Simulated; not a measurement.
## LiAu (Pm-3m): phonon inputs changed

Aim: a phonon run on LiAu (Pm-3m) at the usual settings, then tests of other inputs against it.

Method: DFT PBEsol, scalar-relativistic, plane waves, PAW.

### Step 1. The starting structure

The structure is cubic, space group Pm-3m (No. 221). Conventional cell: a = 3.058 Å, b = 3.058 Å, c = 3.058 Å, α = 90.00°, β = 90.00°, γ = 90.00°. Li has 8 Au at 2.65 Å nearest. Nearest to Au lie 8 Li at 2.65 Å. Farther neighbours are not listed.

### Step 2. Linear response at the zone centre

The cell comes from relaxations at this level that are not shown. The zone centre comes first: it holds the modes that light can see, as far as symmetry allows. No field response is asked, since the mesh shows no gap.

input.yaml

```yaml
crystal:
  lattice:
    - [3.0576134474, 0.0, 0.0]
    - [0.0, 3.0576134474, 0.0]
    - [0.0, 0.0, 3.0576134474]
  atoms:
    - { symbol: Li, position: [0.0, 0.0, 0.0] }
    - { symbol: Au, position: [0.5, 0.5, 0.5] }
kpoints:
  mp_grid: { grid: [12, 12, 12] }
hamiltonian:
  xc: pbesol
scf:
  occupations: { method: methfessel_paxton, width: 0.15 }
output:
  eigenvalues: true
phonons:
  method: dfpt
```

Command:

```console
dft run input.yaml --threads 4 --pin off --max-ram 7168MiB --backend cpu --events-out ev --progress --plain --runs-dir out
```

Numbers of over 12 decimals in the logs are rounded to 6 here.

What it wrote:

```text
Engine: dft, aarch64-unknown-linux-gnu
Pseudopotentials: kind: paw
Pseudopotential: Li, paw, valence charge 3, recommended cutoff 420 eV (normal), Li.paw
Pseudopotential: Au, paw, valence charge 19, recommended cutoff 420 eV (normal), Au.paw
Functional definition: PBEsol
  exchange = pbesol_x
  correlation = pbesol_c
Crystal: 2 atoms, lattice volume = 28.586 Å³
Basis set: ecut = 420 eV, 587 PW (Γ), exchange–correlation on 48×48×48 points (8 copies of the dense FFT grid, shifted against one another)
Bands: 15, of which v1, the nominal top of the filled ones, is band 11 counted from 1 (10 counted from 0)
Symmetry: 48 space group operations
k-points: 196 of 1728 (irreducible under 8 space group operations, time reversal used)
Non-local potential: Li, projectors of the file, l = 0: 3, l = 1: 2, l = 2: 1
Non-local potential: Au, projectors of the file, l = 0: 3, l = 1: 2, l = 2: 2, l = 3: 1
PAW form: soft (Blöchl's): semilocal exchange-correlation on the pseudo side does not see the compensation charge
PAW frozen core: Au, regenerated for the run's functional, and the local potential with it (the file was generated under x = pbe(κ = 0.804, μ = 0.219515), c = pbe(β = 0.066725))
PAW one-centre angular grid: Li, 110 points (default); XC on 64 Gauss nodes
PAW one-centre angular grid: Au, 590 points (default); XC on 64 Gauss nodes
Initial density: superposition of atomic densities (neutral atoms: chi_scale 0, normalization atom), corrected by the library's trained network
Initial wavefunctions: pseudopotential atomic-orbital guess
Functional: x = pbesol(κ = 0.804, μ = 0.123457), c = pbesol(β = 0.046)
SCF iter   1: F=—  HF=-13211.105897 eV  |F-HF|=—  |Δ(HF+E_count)|=         —  Δρ=5.03e-3  dr2=6.82e-3  ethr=1.77e-3  ⟨swp⟩=4.3  Hψ=13147  notcnv=0
preconditioner: auto → none  [insulator: Δε(μ)=0.178 eV  Ē_g=11.416 eV  σ=0.150 eV  W_gap=0.82  n_scr=6 (ndim 8)  ℏωp=24.1 eV  f_vac=0.000  D(μ)=0.26/eV (n_scr^D=0)  ε∞_Penn≈5.4]
SCF iter   2: F=—  HF=-13211.104333 eV  |F-HF|=—  |Δ(HF+E_count)|=   1.56e-3  S|Δr|=    0.00e0  Δρ=2.57e-3  dr2=1.77e-3  ethr=3.10e-5  ⟨swp⟩=2.1  Hψ=5724  notcnv=0
SCF iter   3: F=—  HF=-13211.103744 eV  |F-HF|=—  |Δ(HF+E_count)|=   5.89e-4  S|Δr|=    0.00e0  Δρ=8.98e-4  dr2=9.56e-5  ethr=8.06e-6  ⟨swp⟩=2.1  Hψ=4129  notcnv=0
SCF iter   4: F=—  HF=-13211.103673 eV  |F-HF|=—  |Δ(HF+E_count)|=   7.05e-5  S|Δr|=    0.00e0  Δρ=1.75e-4  dr2=3.61e-6  ethr=4.35e-7  ⟨swp⟩=2.7  Hψ=4422  notcnv=0
SCF iter   5: F=—  HF=-13211.103668 eV  |F-HF|=—  |Δ(HF+E_count)|=   5.43e-6  S|Δr|=    0.00e0  Δρ=1.52e-5  dr2=2.85e-8  ethr=1.64e-8  ⟨swp⟩=2.7  Hψ=4887  notcnv=0
SCF iter   6: F=—  HF=-13211.103670 eV  |F-HF|=—  |Δ(HF+E_count)|=   2.37e-6  S|Δr|=    0.00e0  Δρ=2.96e-6  dr2=8.18e-10  ethr=1.29e-10  ⟨swp⟩=2.0  Hψ=4345  notcnv=0
SCF iter   7: F=-13211.103670 eV  HF=-13211.103670 eV  |F-HF|=1.09e-11  |Δ(HF+E_count)|=  4.55e-11  S|Δr|=    0.00e0  Δρ=1.93e-7  dr2=2.03e-12  ethr=1.00e-12  ⟨swp⟩=4.3  Hψ=13832  notcnv=0
SCF 1 converged in 7 iterations: F = -13211.103670 eV  dr2 = 2.03e-12
  greatest PAW one-centre occupation: 1.001 electrons in one spin orbital (limit 2), on the Au atom at site 1 (counted from 0), in its partial waves of l = 0
DFPT response loops at Γ: preconditioner auto → Kerker (q_TF=auto, 2.612 Å⁻¹) (partly filled bands, converged f_vac=0.000); β = 1.00, the filter's whole step (`scf.mixing.beta` (0.50) is not read by the response loops under this deck's `scf.mixing.preconditioner`; to damp them name `kerker` or `kerker_dos`, under which they read `scf.mixing.beta`, and type it under 1.00, their step now; both keys bind the ground state too); Broyden in place of MSR1
SCF converged after 7 iterations
Stability not checked: this state was not tested for a lower state beside it, because cold or Methfessel-Paxton smearing, or corrected tetrahedra, fill the levels in a way that the test cannot read (fill_not_monotonic; see scf.lower_state_search)
Free energy (F): -13211.103670 eV
Harris-Foulkes:  -13211.103670 eV  (|F-HF|=1.09e-11)
Internal energy: -13211.104375 eV  (E = F + TS)
E sigma→0 (E₀):  -13211.103847 eV
Entropy (-TS):   0.000705 eV (0.352 meV/atom)
Fermi energy:    13.268812 eV
--- Per-component energies (eV) ---
  E_band       = -399.097791
  E_kinetic    = 628.565033
  E_local      = -2339.463023  (includes V_loc(G=0)·N_el)
  E_nonlocal   = 42.985062
  E_hartree    = 966.954437
  E_xc         = -238.161111
  E_vxc        = -289.631278  (∫ρ·V_xc dr)
  E_paw        = -9585.040608  (= ΣΔE_a)
  E_vpaw       = -375.463875  (= ΣTr[D̂ρ^β])
  E_aug_tail   = 0.001425  (compensation charges beyond the density's cutoff)
  E_ewald      = -2687.255069
  E_core_change = 0.309479  (= ΣΔE_core)
  E_smearing   = 0.000705  (= −TS)
  E_closure    = 0.000000  (closes the sum)
  Σ components = -13211.103670   (vs F -13211.103670, Δ=0.00e0)
--- Band table (eV; the first three rows and the last of 196) ---
  k-point 0: bands = [... 7 lower, 7.7489, 10.2126, 10.2126, 10.2126, 20.4232, 20.4232, 20.4232, 27.0514]
  k-point 1: bands = [... 7 lower, 7.8230, 10.1374, 10.1374, 10.2188, 19.8176, 20.6302, 20.6302, 26.8748]
  k-point 2: bands = [... 7 lower, 8.0714, 9.9408, 9.9408, 10.2356, 18.4466, 21.2216, 21.2216, 26.4148]
  k-point 195: bands = [... 7 lower, 7.7477, 11.0850, 11.0850, 17.7494, 17.7494, 17.7494, 18.9350, 21.5102]
--- Phonons (Γ-DFPT): 2 representative perturbations + reference, on 196 of 1728 k-points (Σ response iterations 7) ---
  k mesh reduced under 8 symmetry operations, with k and −k counted as one. Each operation leaves every solved perturbation unchanged. A smaller set is not used because it would not reduce the number of displacements times k-points to solve
  ASR residual: 1.622e-4 → 0.000e0 eV/Å²; symmetrization residual: 2.705e-7 eV/Å²
  ASR residual per site (eV/Å²): 3.40e-7 1.62e-4
  Γ frequencies (cm⁻¹): 0.00 0.00 0.00 358.43 358.43 358.43
  non-analytic LO–TO correction: not included (Born effective charges unavailable; polar crystals: no LO–TO splitting at Γ)
```

Elapsed: 18 s, on 4 threads of Arm Neoverse N1, shared host; peak memory 0.51 GiB; 44 s of CPU time.

Numbers from this step:

```
volume per atom                                         : 14.29 Å³
gap on the k-mesh                                       : 0 eV
sum-rule residual before enforcement                    : 1.62e-4 eV/Å²
point group                                             : m-3m
highest optical mode at the zone centre (no LO-TO term) : 358.4 cm⁻¹
lowest optical zone-centre mode                         : 358.4 cm⁻¹
```

Patterns of degenerate modes are one choice out of their space. The modes at Γ (shares of kinetic energy by element, %):

```
mode  frequency (cm⁻¹)  symmetry  Li %  Au %
   1               0.0  acoustic     3    97
   2               0.0  acoustic     3    97
   3               0.0  acoustic     3    97
   4             358.4       T1u    97     3
   5             358.4       T1u    97     3
   6             358.4       T1u    97     3
```

Displacements in mode 6 (358.4 cm⁻¹), the largest set to 1:
```
Li1  0.00  0.00  1.00
Au2  0.00  0.00 -0.04
```

Before it was imposed, the acoustic sum rule was missed by 1.6e-4 eV/Å². Small misses are needed for a sound result but don't prove that mesh and cutoff are converged. The lowest optical mode is real, 358 cm⁻¹.

### Step 3. Response at finite wavevector

Stability and thermal properties need the whole zone. Linear response on a 4×4×4 q mesh gives force constants as far as a supercell of that size would.

Changes to input.yaml since step 2:

```diff
@@ -18 +18,8 @@
   method: dfpt
+  qmesh: [4, 4, 4]
+  temperatures: { t_max: 1000, t_step: 50 }
+  qpath:
+    path:
+      - [[0.0, 0.0, 0.0], [0.0, 0.5, 0.0], [0.5, 0.5, 0.0], [0.0, 0.0, 0.0], [0.5, 0.5, 0.5], [0.0, 0.5, 0.0]]
+      - [[0.5, 0.5, 0.5], [0.5, 0.5, 0.0]]
+    npoints: 10
```

What it wrote:

```text
[...]
Crystal: 2 atoms, lattice volume = 28.586 Å³
Basis set: ecut = 420 eV, 587 PW (Γ), exchange–correlation on 48×48×48 points (8 copies of the dense FFT grid, shifted against one another)
Bands: 15, of which v1, the nominal top of the filled ones, is band 11 counted from 1 (10 counted from 0)
Symmetry: 48 space group operations
k-points: 84 of 1728
[...]
SCF iter   1: F=—  HF=-13211.105893 eV  |F-HF|=—  |Δ(HF+E_count)|=         —  Δρ=5.03e-3  dr2=6.83e-3  ethr=1.77e-3  ⟨swp⟩=4.3  Hψ=5638  notcnv=0
[...]
SCF iter   7: F=-13211.103670 eV  HF=-13211.103670 eV  |F-HF|=3.64e-12  |Δ(HF+E_count)|=  2.18e-11  S|Δr|=    0.00e0  Δρ=1.93e-7  dr2=2.05e-12  ethr=1.00e-12  ⟨swp⟩=4.3  Hψ=5967  notcnv=0
SCF 1 converged in 7 iterations: F = -13211.103670 eV  dr2 = 2.05e-12
[...]
iter 1 solved again at ethr=3.95e-9 eV; its pass at ethr=3.10e-3 eV (dr2=8.69e-7 eV) is discarded
SCF iter   1: F=—  HF=-13211.103671 eV  |F-HF|=—  |Δ(HF+E_count)|=         —  Δρ=1.91e-7  dr2=2.42e-12  ethr=3.95e-9  ⟨swp⟩=4.2  Hψ=9819  notcnv=0
eigensolver tolerance schedule: the retry pair's looser diagonalisation over-reported the residual by 359475.69 of it (diagonalisation noise at 0.85 of the residual, at the tolerance the schedule requests for it); recorded, not acted on — ethr = c·dr2/N_el stays at c = 1.0e-1
[...]
SCF iter   2: F=-13211.103670 eV  HF=-13211.103670 eV  |F-HF|=5.46e-12  |Δ(HF+E_count)|=   2.68e-7  S|Δr|=    0.00e0  Δρ=1.07e-7  dr2=1.03e-12  ethr=1.00e-12  ⟨swp⟩=5.4  Hψ=4749  notcnv=0
SCF 2 converged in 2 iterations: F = -13211.103670 eV  dr2 = 1.03e-12
phonons: the bands overlap, so this run is a metal and interpolates without the dipole-dipole term. If the crystal is really an insulator or semiconductor, its LO-TO splitting is missing
NSCF: frozen V_eff on 84 k-points
[...]
DFPT response loops at q = (0, 0, 0) (fractional): preconditioner auto → Kerker (q_TF=auto, 2.612 Å⁻¹) (partly filled bands, converged f_vac=0.000); β = 1.00, the filter's whole step (`scf.mixing.beta` (0.50) is not read by the response loops under this deck's `scf.mixing.preconditioner`; to damp them name `kerker` or `kerker_dos`, under which they read `scf.mixing.beta`, and type it under 1.00, their step now; both keys bind the ground state too); Broyden in place of MSR1
[...]
SCF converged after 7 iterations
[...]
Free energy (F): -13211.103670 eV
[...]
Internal energy: -13211.104375 eV  (E = F + TS)
E sigma→0 (E₀):  -13211.103847 eV
Entropy (-TS):   0.000705 eV (0.352 meV/atom)
Fermi energy:    13.268812 eV
[...]
--- Band table (eV; the first three rows and the last of 84) ---
  k-point 0: bands = [... 7 lower, 7.7489, 10.2126, 10.2126, 10.2126, 20.4232, 20.4232, 20.4232, 27.0514]
  k-point 1: bands = [... 7 lower, 7.8230, 10.1374, 10.1374, 10.2188, 19.8176, 20.6302, 20.6302, 26.8748]
  k-point 2: bands = [... 7 lower, 8.0714, 9.9408, 9.9408, 10.2356, 18.4466, 21.2216, 21.2216, 26.4148]
  k-point 83: bands = [... 7 lower, 7.7477, 11.0850, 11.0850, 17.7494, 17.7494, 17.7494, 18.9350, 21.5102]
--- Phonons (Γ-DFPT): 2 representative perturbations + reference (Σ response iterations 7) ---
  ASR residual: 1.596e-4 → 0.000e0 eV/Å²; symmetrization residual: 1.663e-7 eV/Å²
  ASR residual per site (eV/Å²): 2.80e-7 1.60e-4
  Γ frequencies (cm⁻¹): 0.00 0.00 0.00 358.43 358.43 358.43
--- Phonons (arbitrary-q DFPT): 10 irreducible q on the 4×4×4 mesh ---
  q = [0.0000, 0.0000, 0.0000] (star 1, of the zone-centre solve; hermiticity 1.05e-7, symmetrization 1.23e-12): -0.00 0.00 0.00 358.43 358.43 358.43
  q = [0.0000, 0.0000, 0.2500] (star 6, 4 solved perturbations in 1848 linear systems a pass and spin channel, the states on 588 of 1728 k-point pairs; hermiticity 3.41e-7, symmetrization 1.84e-12): 51.15 51.15 61.70 359.04 359.04 390.42
[...]
q = [0.0000, 0.2500, -0.5000] (star 12, 6 solved perturbations on 588 of 1728 k-point pairs; hermiticity 2.06e-7, symmetrization 6.71e-14): 57.46 69.53 78.67 354.05 373.01 401.03
[...]
sum rule: each row above includes the acoustic sum rule's correction from the zone centre's row sums; it moved no ω² by more than (0.47 cm⁻¹)²
  mesh force constants: q→R imaginary residual 3.13e-18; ASR residual 1.596e-4 → 0.000e0 eV/Å²; symmetrization residual 4.885e-15 eV/Å²
  interpolated dispersion: 62 rows × 6 modes
  density of states and harmonic sums: on the 20×20×20 q-mesh, interpolated from the force constants of a 4×4×4 supercell (no non-analytic term)
  largest difference from the sums on the solved wave vectors: F 1.28e-2 eV, S 1.66e-5 and C_V 3.75e-6 eV/K
  zero-point energy: 0.082335 eV/cell   skipped modes (ω ≤ 0): 5, of them read as no rigid motion or as one in doubt: 2 (3.000e-3 modes/cell left out, lowest -3.13 cm⁻¹)   left out of the sums: 5.62e-4 of the cell's modes: C_V's classical limit lies that fraction below 3 k_B per atom; for a crystal, a wire or a layer, F and S can be off by more, and a phonons.interpolated_qmesh denser along its periods is the remedy for the sampling
```

The job ended after 7.6 min (4 threads; peak memory 1.2 GiB).

Numbers from this step:

```
sum-rule residual before enforcement                    : 1.60e-4 eV/Å²
lowest frequency on the path                            : -3.135 cm⁻¹
highest frequency on the path or at a solved wavevector : 435.4 cm⁻¹
lowest mode on the q mesh (acoustic modes at Γ apart)   : 25.57 cm⁻¹
```

Frequencies (cm⁻¹) solved at each irreducible wavevector; negative means imaginary. Frequencies by wavevector, by row:

```
q in reciprocal lattice units  star  mode 1  mode 2  mode 3  mode 4  mode 5  mode 6
                        0 0 0     1       0       0       0   358.4   358.4   358.4
                     0 0 0.25     6    51.1    51.1    61.7     359     359   390.4
                     0 0 -0.5     3    74.5    74.5    89.7   360.9   360.9   435.4
                  0 0.25 0.25    12    25.6    64.2    75.8   353.5   369.5   390.8
                  0 0.25 -0.5    12    57.5    69.5    78.7   354.1     373     401
                  0 -0.5 -0.5     3    50.1    50.1      84   328.2     383     383
               0.25 0.25 0.25     8    56.8    56.8    75.7   376.8   378.6   378.6
               0.25 0.25 -0.5    12    64.8    70.7    72.1   369.3   387.2   396.4
               0.25 -0.5 -0.5     6      73      73    79.1   382.1   400.1   400.1
               -0.5 -0.5 -0.5     1    84.4    84.4    84.4   414.2   414.2   414.2
```

Symmetry leaves 10 wavevectors to solve. The lowest mode among them, the acoustic zeros apart, lies at q = (0, 0.25, 0.25) and is real, 25.6 cm⁻¹.

[end of part 1 of 3]

[Logs are printed without paths, hosts, clocks, repeated set-up lines and the standing remarks that a program may print on its own settings, such as how far it seeks lower states.]

[Hosts, paths, dates, database ids (printed as entryN), source tags and the programs' standing remarks are cut or masked in the printed files.]
